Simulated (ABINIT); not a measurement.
LiBr (Fm-3m), treated twice.

It takes space group Fm-3m (No. 225, cubic). Conventional cell: a = 5.501 Å, b = 5.501 Å, c = 5.501 Å, α = 90.00°, β = 90.00°, γ = 90.00°. Li has 6 Br at 2.75 Å nearest. Br has 6 Li at 2.75 Å nearest. Farther neighbours and most contacts between anions are not listed.

```cif
data_structure
_symmetry_space_group_name_H-M 'P 1'
_symmetry_Int_Tables_number 1
_cell_length_a 3.8900
_cell_length_b 3.8900
_cell_length_c 3.8900
_cell_angle_alpha 60.000
_cell_angle_beta 60.000
_cell_angle_gamma 60.000
_cell_volume 41.62
loop_
_atom_site_label
_atom_site_type_symbol
_atom_site_fract_x
_atom_site_fract_y
_atom_site_fract_z
_atom_site_occupancy
Li1 Li 0.00000 0.00000 0.00000 1
Br2 Br 0.50000 0.50000 0.50000 1
```

The cell and positions come from the Crystallography Open Database and are kept as given unless a step says otherwise.

The first (ABINIT, G0W0 on PBE, norm-conserving files, 4×4×4 mesh, 55 bands, screening to 130.6 eV, Godby-Needs plasmon pole) moved the gap on the mesh from 4.94 eV to 6.93 eV.

Q: What gap does the second give (ABINIT, evGW on PBE, norm-conserving files, 4×4×4 mesh, 55 bands, screening to 130.6 eV, Godby-Needs plasmon pole, carried to self-consistency)?

7.79 eV, that is +0.85 eV from the first. Updating W too weakens the screening and widens the gap further.

The 4×4×4 mesh is coarse for this cell, which bears on the long-range parts of exchange and screening.

In the updated screening the q = 0 part is built from Kohn-Sham bands under a rigid shift, the other q from the quasiparticle levels.

Measured cost of this study's runs, whether or not they are used above (ABINIT, PBE, LiBr, 2 atoms, cutoff 33 Ha), all on 4 MPI ranks of AMD EPYC 7571, shared host:

| run | k-mesh | bands | screening cutoff | frequencies | runs | wall time |
| --- | --- | --- | --- | --- | --- | --- |
| SCF | 6×6×6 | – | – | – | 1 | 11 s |
| states at fixed density | 4×4×4 | 59 | – | – | 1 | 22 s |
| screening | 4×4×4 | 55 | 4.8 Ha | plasmon pole | 1 | 10 s |
| G0W0 self-energy | 4×4×4 | 55 | 4.8 Ha | plasmon pole | 1 | 6.4 s |
| screening, one cycle | 4×4×4 | 55 | 4.8 Ha | plasmon pole | 6 | 5.5 to 13 s each |
| evGW self-energy, one cycle | 4×4×4 | 55 | 4.8 Ha | plasmon pole | 3 | 70 to 80 s each |

Each time is that of one step. Some steps read the files of earlier runs, which need not all be listed here.

[Paths, hosts, dates, memory and timing lines, banners, echoed tables and standing remarks are left out of the program output.]

[Logs are printed without paths, hosts, clocks, repeated set-up lines and the standing remarks that a program may print on its own settings, such as how far it seeks lower states.]

[Runs of the session that timed out or met a known fault of the program may be left out.]

[Hosts, paths, dates, database ids (printed as entryN), source tags and the programs' standing remarks are cut or masked in the printed files.]

[G0W0 gaps are taken among the corrected bands and points alone; a level outside them can change the order at an edge.]

[Where the unnamed code stands beside ABINIT at settings called matched, ABINIT's density can come from a denser mesh and the files from another edition; pairs whose starting gaps differed by over 0.03 eV were left out, so agreement reads better than it is.]
